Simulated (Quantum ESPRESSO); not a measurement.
# Near-edge structure at the P K edge of CdPS3 (R3), part 4 of 5

What does one-electron theory with a core hole give for the P K edge of CdPS3 (R3)?

Quantum ESPRESSO 7.5; X-ray absorption near-edge structure, plane-wave PAW LDA, one-electron final states by a Lanczos continued fraction.

So far. Step 10 (Spectrum with FCH, P atom 9): Main maxima below 24 eV (height): 1.5 eV (3.64), 3.4 eV (1.29), 4.9 eV (0.81), 6.9 eV (0.97), 10.2 eV (0.87) and 17.0 eV (0.88).  Step 10 (Spectrum with FCH, P atom 9): The hole costs E(hole) − E(ground) = 2143.36 eV, and the lowest empty level of the hole cell lies at 6.53 eV, which puts the zero at 2149.89 eV. One term is added: -15.84 eV, since the hole is spin-paired here and a spin-polarised one costs that much less in the free atom (computed apart).

### Step 13. Spectrum with FCH, P atom 10

The input, xspectra.in:

```
&input_xspectra
   calculation='xanes_dipole', edge='K'
   prefix='x', outdir='tmp', xiabs=4, xe0=5.873
   xonly_plot=.false., x_save_file='xanes.sav'
   xniter=3000, xcheck_conv=20, xerror=0.005
   xcoordcrys=.false., xepsilon(1)=1, xepsilon(2)=0, xepsilon(3)=0
/
&plot
   xnepoint=413, xemin=-10, xemax=45, terminator=.true., cut_occ_states=.true.
   xgamma=0.4
/
&pseudos
   filecore='../P.wfc'
/
&cut_occ
   cut_desmooth=0.1, cut_stepl=0.05, cut_stepu=0.05, cut_ierror=1e-5
/
5 5 5 0 0 0
```

On the command line:

```console
> OMP_NUM_THREADS=1 mpirun --oversubscribe --bind-to none -np 4 xspectra.x -nk 4 -in xspectra.in > xspectra.out
```

Log:

```text
     [... banner and references ...]
Reading input_file

     calculation: xanes_dipole

     xepsilon  [cartesian coordinates]:   1.000000   0.000000   0.000000

     xonly_plot: FALSE
        => complete calculation: Lanczos + spectrum plot

     filecore (core-wavefunction file): ../P.wfc

     main plot parameters:
        cut_occ_states: TRUE
        gamma_mode:  constant
        -> using xgamma [eV]:  0.40
        xemin [eV]: -10.00
        xemax [eV]:  45.00
        xnepoint:  413
        xe0 [eV]:   5.873000 (energy zero read in input file)

[...]
Results of STEP 1 successfully written in x_save_file
     x_save_file name:
     ->  xanes.sav
     x_save_file version:  2

     ... End STEP 1 ...

     ... Begin STEP 2 ...

     The spectrum is calculated using the following parameters:
        xe0 [eV]:    5.8730
        the occupied states are elimintate from the spectrum
        xemin [eV]: -10.00
        xemax [eV]:  45.00
        xnepoint:  413
        constant broadening parameter [eV]:    0.400
        Core level energy [eV]:  -2146.
         (from electron binding energy of neutral atoms in X-ray data booklet)

     Cross-section successfully written in xanes.dat

     ... End STEP 2 ...

                                END JOB XSpectra
```

Run time: 2.2 min. Hardware: 4 MPI ranks of Arm Neoverse V2, shared host; peak memory 0.41 GiB.

The P K spectrum, P atom 10, full core hole (charged cell) (energy from the lowest empty level; intensity scaled to a mean of 1 over the first 20 eV; the points at xe0, where the cut of filled states can leave a spike, are interpolated; polarised curves are means over the symmetry-equivalent atoms):

| E (eV) | isotropic | ε ⊥ c | ε ∥ c |
| --- | --- | --- | --- |
| -2.00 | 0.10 | 0.10 | 0.10 |
| -1.25 | 0.16 | 0.15 | 0.17 |
| -0.50 | 0.32 | 0.29 | 0.38 |
| 0.25 | 0.88 | 0.73 | 1.19 |
| 1.00 | 2.45 | 2.52 | 2.31 |
| 1.75 | 3.74 | 3.95 | 3.34 |
| 2.50 | 1.50 | 1.69 | 1.13 |
| 3.25 | 1.02 | 1.27 | 0.52 |
| 4.00 | 0.92 | 1.18 | 0.41 |
| 4.75 | 0.79 | 0.78 | 0.80 |
| 5.50 | 0.61 | 0.59 | 0.66 |
| 6.25 | 0.75 | 0.76 | 0.72 |
| 7.00 | 0.96 | 1.02 | 0.85 |
| 7.75 | 0.78 | 0.78 | 0.80 |
| 8.50 | 0.71 | 0.67 | 0.79 |
| 9.25 | 0.79 | 0.77 | 0.83 |
| 10.00 | 0.87 | 0.90 | 0.81 |
| 10.75 | 0.82 | 0.80 | 0.85 |
| 11.50 | 0.77 | 0.77 | 0.78 |
| 12.25 | 0.72 | 0.65 | 0.87 |
| 13.00 | 0.70 | 0.67 | 0.76 |
| 13.75 | 0.76 | 0.76 | 0.77 |
| 14.50 | 0.76 | 0.75 | 0.76 |
| 15.25 | 0.75 | 0.76 | 0.75 |
| 16.00 | 0.79 | 0.79 | 0.81 |
| 16.75 | 0.84 | 0.85 | 0.83 |
| 17.50 | 0.81 | 0.82 | 0.79 |
| 18.25 | 0.75 | 0.72 | 0.79 |
| 19.00 | 0.76 | 0.77 | 0.75 |
| 19.75 | 0.76 | 0.81 | 0.67 |
| 20.50 | 0.73 | 0.79 | 0.60 |
| 21.25 | 0.68 | 0.74 | 0.56 |
| 22.00 | 0.69 | 0.74 | 0.59 |
| 22.75 | 0.73 | 0.76 | 0.66 |
| 23.50 | 0.78 | 0.78 | 0.77 |
| 24.25 | 0.75 | 0.78 | 0.68 |
| 25.00 | 0.71 | 0.77 | 0.61 |
| 25.75 | 0.66 | 0.72 | 0.55 |
| 26.50 | 0.63 | 0.66 | 0.56 |
| 27.25 | 0.62 | 0.64 | 0.57 |
| 28.00 | 0.61 | 0.66 | 0.52 |
| 28.75 | 0.56 | 0.57 | 0.53 |
| 29.50 | 0.58 | 0.58 | 0.59 |
| 30.25 | 0.61 | 0.64 | 0.54 |
| 31.00 | 0.61 | 0.65 | 0.52 |
| 31.75 | 0.57 | 0.60 | 0.52 |

Main maxima below 24 eV (height): 1.6 eV (4.14), 3.6 eV (1.09), 4.9 eV (0.82), 6.9 eV (0.96), 10.2 eV (0.88) and 17.0 eV (0.85). 

The hole costs E(hole) − E(ground) = 2143.35 eV, and the lowest empty level of the hole cell lies at 6.47 eV, which puts the zero at 2149.82 eV. With the free-atom term of -15.84 eV for this edge, the photon energy is 2133.98 eV.

### Step 14. Another broadening

The final state's lifetime shortens with energy, so measured features broaden above the edge; the saved Lanczos coefficients are redrawn with a width that grows.

The input, xspectra_plot.in:

```
&input_xspectra
   calculation='xanes_dipole', edge='K'
   prefix='x', outdir='tmp', xiabs=4, xe0=5.873
   xonly_plot=.true., x_save_file='xanes.sav'
   xniter=3000, xcheck_conv=20, xerror=0.005
   xcoordcrys=.false., xepsilon(1)=1, xepsilon(2)=0, xepsilon(3)=0
/
&plot
   xnepoint=413, xemin=-10, xemax=45, terminator=.true., cut_occ_states=.true.
   gamma_mode='variable', gamma_energy(1)=4, gamma_energy(2)=25, gamma_value(1)=0.3, gamma_value(2)=2.5
/
&pseudos
   filecore='../P.wfc'
/
&cut_occ
   cut_desmooth=0.1, cut_stepl=0.05, cut_stepu=0.05, cut_ierror=1e-5
/
5 5 5 0 0 0
```

On the command line:

```console
> OMP_NUM_THREADS=1 xspectra.x -in xspectra_plot.in > xspectra_plot.out
```

Log:

```text
     [... banner and references ...]
Reading input_file
     -------------------------------------------------------------------------

     calculation: xanes_dipole

     xonly_plot: TRUE
        => only the spectrum plot

     main plot parameters:
        cut_occ_states: TRUE
        gamma_mode:  variable
        -> first, constant up to point ( 4.00, 0.30) [eV]
        -> then, linear up to point (25.00, 2.50) [eV]
        -> finally, constant up to xemax
        xemin [eV]: -10.00
        xemax [eV]:  45.00
        xnepoint:  413
[...]
xemin [eV]: -10.00
        xemax [eV]:  45.00
        xnepoint:  413
        energy-dependent broadening parameter:
         -> first, constant up to point ( 4.00, 0.30) [eV]
         -> then, linear up to point (25.00, 2.50) [eV]
         -> finally, constant up to xemax
        Core level energy [eV]:  -2146.
         (from electron binding energy of neutral atoms in X-ray data booklet)

     Cross-section successfully written in xanes.dat

     -------------------------------------------------------------------------
                                END JOB XSpectra
     -------------------------------------------------------------------------
[key lines of the parts left out:]
Fermi level [eV]:   5.2753
```

It took 3.5 s on 1 MPI rank; peak memory 0.05 GiB.

With a Lorentzian half width 0.3 eV up to 4 eV, rising linearly to 2.5 eV at 25 eV (counted from xe0, 0.6 eV below the zero used here), the maxima are 1.6 eV (4.85), 3.7 eV (1.12) and 6.9 eV (0.89).

### Step 15. The atom with a core hole

The transition-state run needs a data set with half a core electron removed.

The input, P.lda-nl-kjpaw-1shch.ld1.in:

```
&input
   title='P', zed=15., rel=1, iswitch=3, dft='PZ',
   config='1s1.5 2s2 2p6 3s2 3p3.5 3d-1'
/
&inputp
   file_pseudopw='P.lda-nl-kjpaw-1shch.UPF', author='',
   lpaw=.true.,
   pseudotype=3,
   lloc=2,
   which_augfun='PSQ',
   rmatch_augfun_nc=.true.,
   nlcc=.true.,
   new_core_ps=.true.,
   rcore=1.5,
   tm=.true.,
   zval=5.5,
   lgipaw_reconstruction=.true., use_paw_as_gipaw=.true.
/
5
3S  1  0  2.00  0.00  1.50  1.80  0.0
3S  1  0  0.00  6.00  1.50  1.80  0.0
3P  2  1  3.50  0.00  1.50  1.80  0.0
3P  2  1  0.00  3.00  1.50  1.80  0.0
3D  3  2  0.00  1.50  1.70  1.70  0.0
```

On the command line:

```console
> ld1.x < P.lda-nl-kjpaw-1shch.ld1.in > P.lda-nl-kjpaw-1shch.ld1.out
```

Log:

```text
     [... banner and references ...]
PAW data will be used for GIPAW calculation
     --------------------------- All-electron run ----------------------------

     P
     scalar relativistic calculation

     atomic number is 15.00
     dft =PZ   lsd =0 sic =0 latt =0  beta=0.20 tr2=1.0E-14
     Exchange-correlation= PZ
                           (   1   1   0   0   0   0   0)
     mesh =1147 r(mesh) = 101.18493 a.u. xmin = -7.00 dx = 0.01250
     1 Ry =  13.60569312 eV, c = 137.03599908

     n l     nl                  e(Ry)          e(Ha)          e(eV)
[...]
2 1     3P   1( 3.50)       -0.47052       -0.47052        0.00000

     eps = 4.9E-15  iter =  3

     Etot =    -604.097817 Ry,    -302.048909 Ha,   -8219.169518 eV
     Etotps =   -51.768036 Ry,     -25.884018 Ha,    -704.340015 eV

     Ekin =      21.608612 Ry,      10.804306 Ha,     294.000140 eV
     Encl =     -46.787677 Ry,     -23.393838 Ha,    -636.578772 eV
     Ehrt =      13.363039 Ry,       6.681520 Ha,     181.813409 eV
     Ecxc =     -39.952010 Ry,     -19.976005 Ha,    -543.574792 eV
     (Ecc =      -0.541213 Ry,      -0.270607 Ha,      -7.363578 eV)

     ---------------------- End of pseudopotential test ----------------------
```

The job ended after 0.59 s (1 MPI rank; peak memory 0.16 GiB).

### Step 16. Cell with HCH, P atom 9

The holes are 6.2 Å apart. Half a hole is Slater's transition state, a compromise that weakens the attraction.

Changed against the first core-hole run: core hole from full to half.

The input, scf.in:

```
&control
   calculation='scf', prefix='x', pseudo_dir='../pp', outdir='tmp', tprnfor=.true.
/
&system
   ibrav=0, nat=10, ntyp=4, nbnd=39
   ecutwfc=40, ecutrho=560
   occupations='fixed'
   tot_charge=0.5
/
&electrons
   conv_thr=1.0e-07, electron_maxstep=120
   mixing_beta=0.5
/
ATOMIC_SPECIES
Cd 1.0 Cd.lda-n-kjpaw.UPF
S 1.0 S.lda-nl-kjpaw.UPF
P0 1.0 P.lda-nl-kjpaw-1shch.UPF
P 1.0 P.lda-nl-kjpaw.UPF
CELL_PARAMETERS angstrom
  3.11200000 5.39014211 0.00000000
  -3.11200000 5.39014211 0.00000000
  0.00000000 -3.59342808 6.49666667
ATOMIC_POSITIONS crystal
Cd   0.67131333 0.67131333 0.01394000
Cd   0.32910000 0.32910000 0.98730000
S    0.60610000 0.90490000 0.74130000
S    0.90490000 0.23030000 0.74130000
S    0.23030000 0.60610000 0.74130000
S    0.39650000 0.09870000 0.26030000
S    0.09870000 0.76510000 0.26030000
S    0.76510000 0.39650000 0.26030000
P0   0.94236667 0.94236667 0.82710000
P    0.05666667 0.05666667 0.17000000
K_POINTS automatic
4 4 4 0 0 0
```

On the command line:

```console
> OMP_NUM_THREADS=1 mpirun --oversubscribe --bind-to none -np 4 pw.x -nk 4 -in scf.in > scf.out
```

Log:

```text
     [... banner and references ...]
[banner, memory and clock lines left out]
using ibrav=0 with symmetry is DISCOURAGED, use correct ibrav instead

     G-vector sticks info

     bravais-lattice index     =            0
     lattice parameter (alat)  =      11.7617  a.u.
     unit-cell volume          =    1470.8114 (a.u.)^3
     number of atoms/cell      =           10
     number of atomic types    =            4
     number of electrons       =        70.00
     number of Kohn-Sham states=           39
     kinetic-energy cutoff     =      40.0000  Ry
     charge density cutoff     =     560.0000  Ry
     scf convergence threshold =      1.0E-07
     mixing beta               =       0.5000
     number of iterations used =            8  plain     mixing
     Exchange-correlation= SLA  PZ   NOGX NOGC
                           (   1   1   0   0   0   0   0)

     celldm(1)=  11.761655  celldm(2)=   0.000000  celldm(3)=   0.000000
     celldm(4)=   0.000000  celldm(5)=   0.000000  celldm(6)=   0.000000

     crystal axes: (cart. coord. in units of alat)
               a(1) = (   0.500000   0.866025   0.000000 )
               a(2) = (  -0.500000   0.866025   0.000000 )
               a(3) = (   0.000000  -0.577350   1.043809 )

     reciprocal axes: (cart. coord. in units 2 pi/alat)
               b(1) = (  1.000000  0.577350  0.319343 )
               b(2) = ( -1.000000  0.577350  0.319343 )
               b(3) = (  0.000000 -0.000000  0.958030 )

     PseudoPot. #1 for Cd:     Pseudo is Projector augmented-wave + core cor, Zval = 12.0

     ../pp/S.lda-nl-kjpaw.UPF
     Pseudo is Projector augmented-wave + core cor, Zval =  6.0
     Shape of augmentation charge: PSQ
[...]
Davidson diagonalization with overlap
     ethr =  6.99E-09,  avg # of iterations =  3.0

     total energy              =   -1232.12489481 Ry
     estimated scf accuracy    <       0.00000023 Ry

     iteration # 10     ecut=    40.00 Ry     beta= 0.50
     Davidson diagonalization with overlap
     ethr =  3.34E-10,  avg # of iterations =  5.9

     End of self-consistent calculation

          k = 0.0000 0.0000 0.0000 (  6307 PWs)   bands (ev):

   -10.9482  -9.1851  -7.3907  -7.3907  -6.7812  -6.7812  -4.8447  -2.7847
    -2.3895  -2.3895  -2.2117  -2.2117  -2.1354  -2.0145  -2.0145  -1.9740
    -1.9740  -1.9557  -1.2591   0.0013   0.0013   0.6640   0.6640   1.9242
     2.5893   3.1192   3.1867   3.1867   3.5248   4.0488   4.0488   4.3789
     4.3789   4.9663   4.9663   6.8303   8.0004   8.5517   8.5519

     [... bands of 13 further k-points ...]

     highest occupied, lowest unoccupied level (ev):     5.2524    6.8303

!    total energy              =   -1232.12489502 Ry
     total all-electron energy =    -28421.637570 Ry
     estimated scf accuracy    <       0.00000004 Ry

     The total energy is the sum of the following terms:
     one-electron contribution =    -100.27369983 Ry
     hartree contribution      =      97.15550840 Ry
     xc contribution           =     -84.25854127 Ry
     ewald contribution        =    -255.69614501 Ry
     one-center paw contrib.   =    -889.05201730 Ry

     convergence has been achieved in  10 iterations

     Forces acting on atoms (cartesian axes, Ry/au):

     atom    1 type  1   force =     0.00000000    0.00000000    0.01078155
     atom    2 type  1   force =     0.00000000    0.00000000    0.00992933
     atom    3 type  2   force =     0.00258581    0.00221280   -0.00022383
[...]
atom    9 type  3   force =     0.00000000    0.00000000   -0.00678762
     atom   10 type  4   force =     0.00000000    0.00000000    0.03786393

     Total force =     0.054274     Total SCF correction =     0.000419

     XML data file, charge density, pseudopotentials, collected wavefunctions
```

It took 33 s on 4 MPI ranks; peak memory 0.47 GiB.

Energy with the hole: -386696.079 eV, cores included.

### Step 17. Spectrum with HCH, P atom 9

Changed against the first core-hole run: core hole from full to half.

Changes to xspectra.in since step 13:

```diff
@@ -2,3 +2,3 @@
    calculation='xanes_dipole', edge='K'
-   prefix='x', outdir='tmp', xiabs=4, xe0=5.873
+   prefix='x', outdir='tmp', xiabs=3, xe0=6.0413
    xonly_plot=.false., x_save_file='xanes.sav'
```

On the command line:

```console
> OMP_NUM_THREADS=1 mpirun --oversubscribe --bind-to none -np 4 xspectra.x -nk 4 -in xspectra.in > xspectra.out
```

Log:

```text
     [... banner and references ...]
Reading input_file

     calculation: xanes_dipole

     xepsilon  [cartesian coordinates]:   1.000000   0.000000   0.000000

     xonly_plot: FALSE
        => complete calculation: Lanczos + spectrum plot

     filecore (core-wavefunction file): ../P.wfc

     main plot parameters:
        cut_occ_states: TRUE
        gamma_mode:  constant
        -> using xgamma [eV]:  0.40
        xemin [eV]: -10.00
        xemax [eV]:  45.00
        xnepoint:  413
        xe0 [eV]:   6.041300 (energy zero read in input file)

[...]
Results of STEP 1 successfully written in x_save_file
     x_save_file name:
     ->  xanes.sav
     x_save_file version:  2

     ... End STEP 1 ...

     ... Begin STEP 2 ...

     The spectrum is calculated using the following parameters:
        xe0 [eV]:    6.0413
        the occupied states are elimintate from the spectrum
        xemin [eV]: -10.00
        xemax [eV]:  45.00
        xnepoint:  413
        constant broadening parameter [eV]:    0.400
        Core level energy [eV]:  -2146.
         (from electron binding energy of neutral atoms in X-ray data booklet)

     Cross-section successfully written in xanes.dat

     ... End STEP 2 ...

                                END JOB XSpectra
```

Run time: 2.3 min. Hardware: 4 MPI ranks; peak memory 0.41 GiB; 9.3 min of CPU time.

| E (eV) | first run | this run |
| --- | --- | --- |
| -2.0 | 0.10 | 0.08 |
| -1.0 | 0.18 | 0.14 |
| 0.0 | 0.54 | 0.33 |
| 1.0 | 2.40 | 1.55 |
| 2.0 | 2.81 | 2.71 |
| 3.0 | 1.21 | 1.67 |
| 4.0 | 0.90 | 1.03 |
| 5.0 | 0.79 | 0.81 |
| 6.0 | 0.69 | 0.80 |
| 7.0 | 0.97 | 1.00 |
| 8.0 | 0.72 | 0.80 |
| 9.0 | 0.76 | 0.81 |
| 10.0 | 0.86 | 0.90 |
| 11.0 | 0.80 | 0.85 |
| 12.0 | 0.75 | 0.77 |
| 13.0 | 0.71 | 0.75 |
| 14.0 | 0.78 | 0.81 |
| 15.0 | 0.77 | 0.79 |
| 16.0 | 0.82 | 0.85 |
| 17.0 | 0.88 | 0.93 |
| 18.0 | 0.75 | 0.80 |
| 19.0 | 0.77 | 0.82 |
| 20.0 | 0.76 | 0.78 |
| 21.0 | 0.68 | 0.70 |
| 22.0 | 0.69 | 0.72 |
| 23.0 | 0.74 | 0.77 |
| 24.0 | 0.78 | 0.80 |
| 25.0 | 0.75 | 0.80 |
| 26.0 | 0.70 | 0.76 |
| 27.0 | 0.66 | 0.74 |
| 28.0 | 0.64 | 0.71 |
| 29.0 | 0.56 | 0.61 |
| 30.0 | 0.62 | 0.66 |
| 31.0 | 0.61 | 0.64 |
| 32.0 | 0.56 | 0.60 |

Against the first run the r.m.s. difference is 22 %. The highest intensity below 16 eV goes from 1.5 eV (3.64) to 1.8 eV (2.82).

(Continued in part 5 of 5.)

[Banner, clock and machine lines of the logs are left out without a mark of their own.]

[Logs are printed without paths, hosts, clocks, repeated set-up lines and the standing remarks that a program may print on its own settings, such as how far it seeks lower states.]

[Hosts, paths, dates, database ids (printed as entryN), source tags and the programs' standing remarks are cut or masked in the printed files.]

[Lists of maxima count a maximum above −3 eV only where it reaches 4 % of the highest in the window and stands out from its surroundings by 2 % of it (1.5 % where it reaches 55 %); shoulders and weaker maxima are passed over, and of the rest the first, up to two pre-edge ones and the few strongest are named.]
